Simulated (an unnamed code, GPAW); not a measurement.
# Optical response of NaCdCl3 (model structure)

Aim: the dielectric function of NaCdCl3 (model structure), and the optical constants that follow from it. The structure is a model built here, which may or may not match a known phase. It was built so: All F replaced by Cl and Mg replaced by Cd in the Pm-3m structure of NaMgF3. The cell is first relaxed with the unnamed code.

Main program and level: GPAW 26.7.0; DFT, PBE, plane-wave PAW (GPAW data sets), scalar-relativistic, RPA, optical limit.

## 1. The starting structure

Symmetry: Pm-3m, No. 221, cubic system. Conventional cell: a = 4.977 Å, b = 4.977 Å, c = 4.977 Å, α = 90.00°, β = 90.00°, γ = 90.00°. Nearest to Cd lie 6 Cl at 2.49 Å. Cl has 2 Cd at 2.49 Å and 4 Na at 3.52 Å nearest. Nearest to Na lie 12 Cl at 3.52 Å. All F replaced by Cl and Mg replaced by Cd in the Pm-3m structure of NaMgF3. Farther neighbours and most contacts between anions are not listed.

Coordinates:

```cif
data_structure
_symmetry_space_group_name_H-M 'Pm-3m'
_symmetry_Int_Tables_number 221
_cell_length_a 4.9774
_cell_length_b 4.9774
_cell_length_c 4.9774
_cell_angle_alpha 90.000
_cell_angle_beta 90.000
_cell_angle_gamma 90.000
_cell_volume 123.31
loop_
_atom_site_label
_atom_site_type_symbol
_atom_site_symmetry_multiplicity
_atom_site_Wyckoff_symbol
_atom_site_fract_x
_atom_site_fract_y
_atom_site_fract_z
_atom_site_occupancy
Cd1 Cd 1 b 0.50000 0.50000 0.50000 1
Cl1 Cl 3 c 0.00000 0.50000 0.50000 1
Na1 Na 1 a 0.00000 0.00000 0.00000 1
```

## 2. Relaxation

Spectra hang on bond lengths, so the cell is first brought to its minimum.

This step: DFT, PBE, plane-wave PAW, default files, scalar-relativistic, relaxation (unnamed code).

input.yaml reads:

```yaml
crystal:
  lattice:
    - [4.97739591, 0.0, 0.0]
    - [0.0, 4.97739591, 0.0]
    - [0.0, 0.0, 4.97739591]
  atoms:
    - { symbol: Cd, position: [0.5, 0.5, 0.5] }
    - { symbol: Cl, position: [0.0, 0.5, 0.5] }
    - { symbol: Cl, position: [0.5, 0.0, 0.5] }
    - { symbol: Cl, position: [0.5, 0.5, 0.0] }
    - { symbol: Na, position: [0.0, 0.0, 0.0] }
kpoints:
  mp_grid: { grid: [5, 5, 5] }
scf:
  occupations: { method: fermi_dirac, width: 0.05 }
hamiltonian:
  xc: pbe
output:
  forces: true
  stress: true
relax:
  f_tol: 0.02
  max_steps: 50
  cell: {}
```

On the command line:

```sh
$ dft run input.yaml --threads 1 --pin off --max-ram 4096MiB --backend cpu --events-out ev --progress --plain --runs-dir out
```

Numbers of over 12 decimals in the logs are rounded to 6 here.

Output:

```text
Engine: dft, aarch64-unknown-linux-gnu
Pseudopotentials: kind: paw
Pseudopotential: Cd, paw, valence charge 20, recommended cutoff 420 eV (normal), Cd.paw
Pseudopotential: Cl, paw, valence charge 7, recommended cutoff 420 eV (normal), Cl.paw
Pseudopotential: Na, paw, valence charge 9, recommended cutoff 420 eV (normal), Na.paw
Functional definition: PBE
  parameter kappa = 0.804
  parameter beta = 0.066725
  exchange = pbe_x(kappa = kappa, mu = beta*pi^2/3)
  correlation = pbe_c(beta = beta)
Crystal: 5 atoms, lattice volume = 123.312 Å³
Basis set: ecut = 420 eV, 2469 PW (Γ), exchange–correlation on 72×72×72 points (8 copies of the dense FFT grid, shifted against one another)
Bands: 30, of which v1, the nominal top of the filled ones, is band 25 counted from 1 (24 counted from 0)
Symmetry: 48 space group operations
Space group: Pm-3m (ITA 221), of the structure as read, at distance tolerance 5.0e-5 Å
k-points: 10 of 125
Non-local potential: Cd, projectors of the file, l = 0: 3, l = 1: 2, l = 2: 2, l = 3: 1
Non-local potential: Cl, projectors of the file, l = 0: 2, l = 1: 2, l = 2: 2
Non-local potential: Na, projectors of the file, l = 0: 3, l = 1: 2, l = 2: 1
PAW form: soft (Blöchl's): semilocal exchange-correlation on the pseudo side does not see the compensation charge
PAW one-centre angular grid: Cd, 590 points (default); XC on 64 Gauss nodes
PAW one-centre angular grid: Cl, 110 points (default); XC on 64 Gauss nodes
PAW one-centre angular grid: Na, 110 points (default); XC on 64 Gauss nodes
Initial density: superposition of atomic densities (neutral atoms: chi_scale 0, normalization atom), corrected by the library's trained network
Initial wavefunctions: pseudopotential atomic-orbital guess
Functional: x = pbe(κ = 0.804, μ = 0.219515), c = pbe(β = 0.066725)
SCF iter   1: F=—  HF=-12985.195956 eV  |F-HF|=—  |Δ(HF+E_count)|=         —  Δρ=4.01e-4  dr2=2.89e-4  ethr=1.77e-3  ⟨swp⟩=6.4  Hψ=1291  notcnv=0
preconditioner: auto → Resta (q_TF=auto, 2.347 Å⁻¹)  ε∞=3.0  [insulator: Δε(μ)=2.321 eV  Ē_g=14.826 eV  σ=0.050 eV  W_gap=1.00  n_scr=26 (ndim 8)  ℏωp=21.1 eV  f_vac=0.178  D(μ)=0.00/eV (n_scr^D=0)  ε∞_Penn≈3.0]
SCF iter   2: F=—  HF=-12985.197382 eV  |F-HF|=—  |Δ(HF+E_count)|=   1.43e-3  Δρ=2.06e-4  dr2=8.09e-5  ethr=5.79e-7  ⟨swp⟩=3.0  Hψ=688  notcnv=0
SCF iter   3: F=—  HF=-12985.197485 eV  |F-HF|=—  |Δ(HF+E_count)|=   1.03e-4  Δρ=9.25e-5  dr2=1.78e-5  ethr=1.62e-7  ⟨swp⟩=2.0  Hψ=427  notcnv=0  defer=1
SCF iter   4: F=—  HF=-12985.197488 eV  |F-HF|=—  |Δ(HF+E_count)|=   2.63e-6  Δρ=3.85e-5  dr2=3.25e-6  ethr=3.55e-8  ⟨swp⟩=2.1  Hψ=396  notcnv=0  defer=2
SCF iter   5: F=—  HF=-12985.197487 eV  |F-HF|=—  |Δ(HF+E_count)|=   2.95e-7  Δρ=2.33e-5  dr2=6.14e-7  ethr=6.51e-9  ⟨swp⟩=2.3  Hψ=431  notcnv=0  defer=2
SCF iter   6: F=-12985.197487 eV  HF=-12985.197487 eV  |F-HF|=6.95e-10  |Δ(HF+E_count)|=   1.08e-7  Δρ=5.38e-6  dr2=4.03e-8  ethr=2.00e-10  ⟨swp⟩=3.3  Hψ=1153  notcnv=0
SCF 1 converged in 6 iterations: F = -12985.197487 eV  dr2 = 4.03e-8
  greatest PAW one-centre occupation: 1.000 electrons in one spin orbital (limit 2), on the Cd atom at site 0 (counted from 0), in its partial waves of l = 0
relax step   1: F+E_penalty+E_count = -12985.19748730 eV  Δ(F+E_penalty+E_count) = +0.000e0 eV  max|allowed force component| = 1.583e-28 eV/Å  Δτ_max = 0.0000 Å  P = +6.153 GPa  Ω = 123.312 Å³  (6 SCF iters, dr2 threshold 1.00e-7 eV, accepted)
Crystal: 5 atoms, lattice volume = 136.780 Å³
Basis set: ecut = 420 eV, 2721 PW (Γ), exchange–correlation on 72×72×72 points (8 copies of the dense FFT grid, shifted against one another)
Initial density: handed on by an earlier stage of this run
Initial wavefunctions: those handed on with the density
iter 1 solved again at ethr=9.15e-5 eV; its pass at ethr=3.10e-3 eV (dr2=4.57e-2 eV) is discarded
SCF iter   1: F=—  HF=-12985.508802 eV  |F-HF|=—  |Δ(HF+E_count)|=         —  Δρ=4.17e-3  dr2=4.13e-2  ethr=9.15e-5  ⟨swp⟩=1.0  Hψ=1510  notcnv=0
preconditioner: auto → Resta (q_TF=auto, 2.307 Å⁻¹)  ε∞=3.0  [insulator: Δε(μ)=2.173 eV  Ē_g=14.362 eV  σ=0.050 eV  W_gap=1.00  n_scr=26 (ndim 8)  ℏωp=20.1 eV  f_vac=0.214  D(μ)=0.00/eV (n_scr^D=0)  ε∞_Penn≈3.0]
SCF iter   2: F=—  HF=-12985.493642 eV  |F-HF|=—  |Δ(HF+E_count)|=   1.52e-2  Δρ=2.15e-3  dr2=7.85e-3  ethr=8.25e-5  ⟨swp⟩=2.0  Hψ=490  notcnv=0
SCF iter   3: F=—  HF=-12985.490538 eV  |F-HF|=—  |Δ(HF+E_count)|=   3.10e-3  Δρ=7.68e-4  dr2=1.48e-3  ethr=1.57e-5  ⟨swp⟩=1.0  Hψ=380  notcnv=0
SCF iter   4: F=—  HF=-12985.490023 eV  |F-HF|=—  |Δ(HF+E_count)|=   5.15e-4  Δρ=1.92e-4  dr2=7.57e-5  ethr=2.97e-6  ⟨swp⟩=2.5  Hψ=493  notcnv=0  defer=2
SCF iter   5: F=—  HF=-12985.490169 eV  |F-HF|=—  |Δ(HF+E_count)|=   1.46e-4  Δρ=8.33e-5  dr2=6.62e-6  ethr=1.51e-7  ⟨swp⟩=2.0  Hψ=462  notcnv=0
SCF iter   6: F=-12985.490171 eV  HF=-12985.490171 eV  |F-HF|=1.23e-7  |Δ(HF+E_count)|=   2.03e-6  Δρ=1.74e-5  dr2=3.01e-7  ethr=1.00e-9  ⟨swp⟩=3.3  Hψ=1168  notcnv=0
SCF 2 converged in 6 iterations: F = -12985.490171 eV  dr2 = 3.01e-7
relax step   2: F+E_penalty+E_count = -12985.49017120 eV  Δ(F+E_penalty+E_count) = -2.927e-1 eV  max|allowed force component| = 7.445e-29 eV/Å  Δτ_max = 0.0000 Å  P = +1.294 GPa  Ω = 136.780 Å³  energy of the carried Pulay correction = -1.578e-3 eV  (6 SCF iters, dr2 threshold 5.00e-7 eV, accepted)
Crystal: 5 atoms, lattice volume = 140.876 Å³
Basis set: ecut = 420 eV, 2777 PW (Γ), exchange–correlation on 72×72×72 points (8 copies of the dense FFT grid, shifted against one another)
iter 1 solved again at ethr=7.99e-6 eV; its pass at ethr=3.10e-3 eV (dr2=3.99e-3 eV) is discarded
SCF iter   1: F=—  HF=-12985.510865 eV  |F-HF|=—  |Δ(HF+E_count)|=         —  Δρ=1.21e-3  dr2=3.61e-3  ethr=7.99e-6  ⟨swp⟩=1.1  Hψ=1463  notcnv=0
preconditioner: auto → Resta (q_TF=auto, 2.296 Å⁻¹)  ε∞=3.5  [insulator: Δε(μ)=2.059 eV  Ē_g=11.622 eV  σ=0.050 eV  W_gap=1.00  n_scr=26 (ndim 8)  ℏωp=18.2 eV  f_vac=0.220  D(μ)=0.00/eV (n_scr^D=0)  ε∞_Penn≈3.5]
SCF iter   2: F=—  HF=-12985.509569 eV  |F-HF|=—  |Δ(HF+E_count)|=   1.30e-3  Δρ=5.99e-4  dr2=6.90e-4  ethr=7.21e-6  ⟨swp⟩=2.6  Hψ=495  notcnv=0
SCF iter   3: F=—  HF=-12985.509298 eV  |F-HF|=—  |Δ(HF+E_count)|=   2.71e-4  Δρ=2.26e-4  dr2=1.28e-4  ethr=1.38e-6  ⟨swp⟩=2.0  Hψ=486  notcnv=0
SCF iter   4: F=—  HF=-12985.509401 eV  |F-HF|=—  |Δ(HF+E_count)|=   1.03e-4  Δρ=5.28e-5  dr2=6.47e-6  ethr=2.56e-7  ⟨swp⟩=2.7  Hψ=512  notcnv=0
SCF iter   5: F=—  HF=-12985.509402 eV  |F-HF|=—  |Δ(HF+E_count)|=   1.07e-6  Δρ=2.43e-5  dr2=7.25e-7  ethr=1.29e-8  ⟨swp⟩=2.0  Hψ=465  notcnv=0
SCF iter   6: F=-12985.509403 eV  HF=-12985.509403 eV  |F-HF|=3.06e-8  |Δ(HF+E_count)|=   2.42e-7  Δρ=3.94e-6  dr2=1.61e-8  ethr=1.00e-9  ⟨swp⟩=4.0  Hψ=933  notcnv=0
SCF 3 converged in 6 iterations: F = -12985.509403 eV  dr2 = 1.61e-8
relax step   3: F+E_penalty+E_count = -12985.50940268 eV  Δ(F+E_penalty+E_count) = -1.923e-2 eV  max|allowed force component| = 1.278e-29 eV/Å  Δτ_max = 0.0000 Å  P = +0.272 GPa  Ω = 140.876 Å³  energy of the carried Pulay correction = -2.026e-3 eV  (6 SCF iters, dr2 threshold 5.00e-7 eV, accepted)
[...]
relax step   4: F+E_penalty+E_count = -12985.51030058 eV  Δ(F+E_penalty+E_count) = -8.979e-4 eV  max|allowed force component| = 2.724e-29 eV/Å  Δτ_max = 0.0000 Å  P = +0.018 GPa  Ω = 142.009 Å³  energy of the carried Pulay correction = -2.148e-3 eV  (5 SCF iters, dr2 threshold 1.85e-7 eV, accepted)
Initial wavefunctions: pseudopotential atomic-orbital guess (no wavefunctions were taken with the density)
iter 1 solved again at ethr=3.66e-7 eV; its pass at ethr=3.10e-3 eV (dr2=1.83e-4 eV) is discarded
SCF iter   1: F=—  HF=-12985.505806 eV  |F-HF|=—  |Δ(HF+E_count)|=         —  Δρ=3.42e-4  dr2=1.02e-5  ethr=3.66e-7  ⟨swp⟩=3.2  Hψ=2033  notcnv=0
preconditioner: auto → Resta (q_TF=auto, 2.293 Å⁻¹)  ε∞=3.5  [insulator: Δε(μ)=2.013 eV  Ē_g=11.600 eV  σ=0.050 eV  W_gap=1.00  n_scr=26 (ndim 8)  ℏωp=18.2 eV  f_vac=0.220  D(μ)=0.00/eV (n_scr^D=0)  ε∞_Penn≈3.5]
SCF iter   2: F=—  HF=-12985.510328 eV  |F-HF|=—  |Δ(HF+E_count)|=   4.52e-3  Δρ=1.69e-4  dr2=2.44e-6  ethr=2.04e-8  ⟨swp⟩=2.0  Hψ=551  notcnv=0
SCF iter   3: F=—  HF=-12985.511966 eV  |F-HF|=—  |Δ(HF+E_count)|=   1.64e-3  Δρ=3.91e-5  dr2=1.47e-7  ethr=4.89e-9  ⟨swp⟩=2.0  Hψ=510  notcnv=0
SCF iter   4: F=—  HF=-12985.512053 eV  |F-HF|=—  |Δ(HF+E_count)|=   8.66e-5  Δρ=2.29e-6  dr2=6.64e-9  ethr=2.95e-10  ⟨swp⟩=2.0  Hψ=540  notcnv=0
SCF iter   5: F=—  HF=-12985.512053 eV  |F-HF|=—  |Δ(HF+E_count)|=   1.61e-8  Δρ=7.95e-7  dr2=1.39e-9  ethr=1.33e-11  ⟨swp⟩=2.0  Hψ=500  notcnv=0
SCF iter   6: F=—  HF=-12985.512053 eV  |F-HF|=—  |Δ(HF+E_count)|=   3.84e-9  Δρ=2.66e-7  dr2=2.12e-10  ethr=2.77e-12  ⟨swp⟩=2.0  Hψ=497  notcnv=0
SCF iter   7: F=-12985.512053 eV  HF=-12985.512053 eV  |F-HF|=2.73e-11  |Δ(HF+E_count)|=  1.47e-10  Δρ=9.93e-8  dr2=1.91e-11  ethr=1.00e-12  ⟨swp⟩=4.0  Hψ=973  notcnv=0
SCF 5 converged in 7 iterations: F = -12985.512053 eV  dr2 = 1.91e-11
relax step   5: F+E_penalty+E_count = -12985.51205271 eV  Δ(F+E_penalty+E_count) = -1.752e-3 eV  max|allowed force component| = 2.679e-29 eV/Å  Δτ_max = 0.0000 Å  P = +0.016 GPa  Ω = 142.009 Å³  stress off target by 1.64e-2 GPa  SCF on the basis re-selected at this cell (its energy is not comparable with the rows above)  (7 SCF iters)
basis re-selected at this cell: Δ(F+E_penalty+E_count) = -1.752e-3 eV, ΔP = -0.001 GPa vs the last step (what re-selecting the basis moved, of the pressure what is left beyond the Pulay correction that the steps carried, after the strain that the cell walked since its last selection, with what the two solves' SCF thresholds leave and, on support functions, any second-order correction that the steps lacked; it is no m [...]
SCF converged after 7 iterations
Free energy (F): -12985.512053 eV
Harris-Foulkes:  -12985.512053 eV  (|F-HF|=2.73e-11)
Internal energy: -12985.512053 eV  (E = F + TS)
E sigma→0 (E₀):  -12985.512053 eV
Fermi energy:    2.962596 eV
--- Per-component energies (eV) ---
  E_band       = -880.687318
  E_kinetic    = 1108.059157
  E_local      = -6901.889349  (includes V_loc(G=0)·N_el)
  E_nonlocal   = 235.681737
  E_hartree    = 2943.974080
  E_xc         = -536.268529
  E_vxc        = -636.656825  (∫ρ·V_xc dr)
  E_paw        = -6326.310386  (= ΣΔE_a)
  E_vpaw       = -573.830567  (= ΣTr[D̂ρ^β])
  E_aug_tail   = 0.000259  (compensation charges beyond the density's cutoff)
  E_ewald      = -3508.759021
  E_smearing   = -0.000000  (= −TS)
  E_closure    = 0.000000  (closes the sum)
  Σ components = -12985.512053   (vs F -12985.512053, Δ=0.00e0)
--- Forces (eV/Å), atoms counted from 1 ---
  atom   1  Cd     0.00000000    -0.00000000    -0.00000000
  atom   2  Cl     0.00000000    -0.00000000     0.00000000
  atom   3  Cl    -0.00000000     0.00000000     0.00000000
  atom   4  Cl    -0.00000000    -0.00000000     0.00000000
  atom   5  Na     0.00000000    -0.00000000    -0.00000000
  max |Σ_I F_I| component: 3.43e-29 eV/Å
--- Stress (GPa, compression-positive) ---
        0.016446      -0.000000      -0.000000
       -0.000000       0.016446       0.000000
       -0.000000       0.000000       0.016446
  P = ⅓ Tr σ = 0.0164 GPa (0.164 kbar)
--- Relaxed structure (4 steps of the walk, 4 accepted, 1 SCFs on fresh bases) ---
  F+E_penalty+E_count = -12985.51205271 eV   max|allowed force component| = 2.679e-29 eV/Å   (the final SCF, on the basis selected at the relaxed cell)
  cell:  # Å, volume = 142.0094 Å³
    - [5.217218, 0, 0]
    - [0, 5.217218, 0]
    - [0, 0, 5.217218]
  atoms:
    - { symbol: Cd, position: [0.5, 0.5, 0.5] }
    - { symbol: Cl, position: [0, 0.5, 0.5] }
    - { symbol: Cl, position: [0.5, 0, 0.5] }
    - { symbol: Cl, position: [0.5, 0.5, 0] }
    - { symbol: Na, position: [0, 0, 0] }
```

It took 9.4 s on 1 thread of Arm Neoverse V2, shared host; peak memory 0.38 GiB.

The steps of the relaxation:

| step | energy less that of the first step (eV) | largest force component (eV/Å) | pressure (GPa) | volume (Å³) |
| --- | --- | --- | --- | --- |
| 1 | 0.0000 | 0.0000 | 6.15 | 123.31 |
| 2 | -0.2927 | 0.0000 | 1.29 | 136.78 |
| 3 | -0.3119 | 0.0000 | 0.27 | 140.88 |
| 4 | -0.3128 | 0.0000 | 0.02 | 142.01 |
| 5* | -0.3146 | 0.0000 | 0.02 | 142.01 |

Relaxation steps marked * repeat the geometry before them on a plane-wave basis chosen anew for their cell, so energy and pressure can jump there.

Forces are held to the 48 operations that the run works with; a distortion that breaks them can't arise in this run.

| conventional cell, symmetrised | before | after | change |
| --- | --- | --- | --- |
| a (Å) | 4.977 | 5.217 | +4.8 % |
| b (Å) | 4.977 | 5.217 | +4.8 % |
| c (Å) | 4.977 | 5.217 | +4.8 % |
| volume (Å³/atom) | 24.66 | 28.40 | +15.2 % |

The relaxed structure:

```cif
data_structure
_symmetry_space_group_name_H-M 'P 1'
_symmetry_Int_Tables_number 1
_cell_length_a 5.2172
_cell_length_b 5.2172
_cell_length_c 5.2172
_cell_angle_alpha 90.000
_cell_angle_beta 90.000
_cell_angle_gamma 90.000
_cell_volume 142.01
loop_
_atom_site_label
_atom_site_type_symbol
_atom_site_fract_x
_atom_site_fract_y
_atom_site_fract_z
_atom_site_occupancy
Cd1 Cd 0.50000 0.50000 0.50000 1
Cl2 Cl 0.00000 0.50000 0.50000 1
Cl3 Cl 0.50000 0.00000 0.50000 1
Cl4 Cl 0.50000 0.50000 0.00000 1
Na5 Na 0.00000 0.00000 0.00000 1
```

The relaxation ends with a pressure of 0.02 GPa.

(Continued in part 2 of 3.)

[Machine, clock and banner lines and Python warnings are left out of the logs.]

[Logs are printed without paths, hosts, clocks, repeated set-up lines and the standing remarks that a program may print on its own settings, such as how far it seeks lower states.]

[Hosts, paths, dates, database ids (printed as entryN), source tags and the programs' standing remarks are cut or masked in the printed files.]
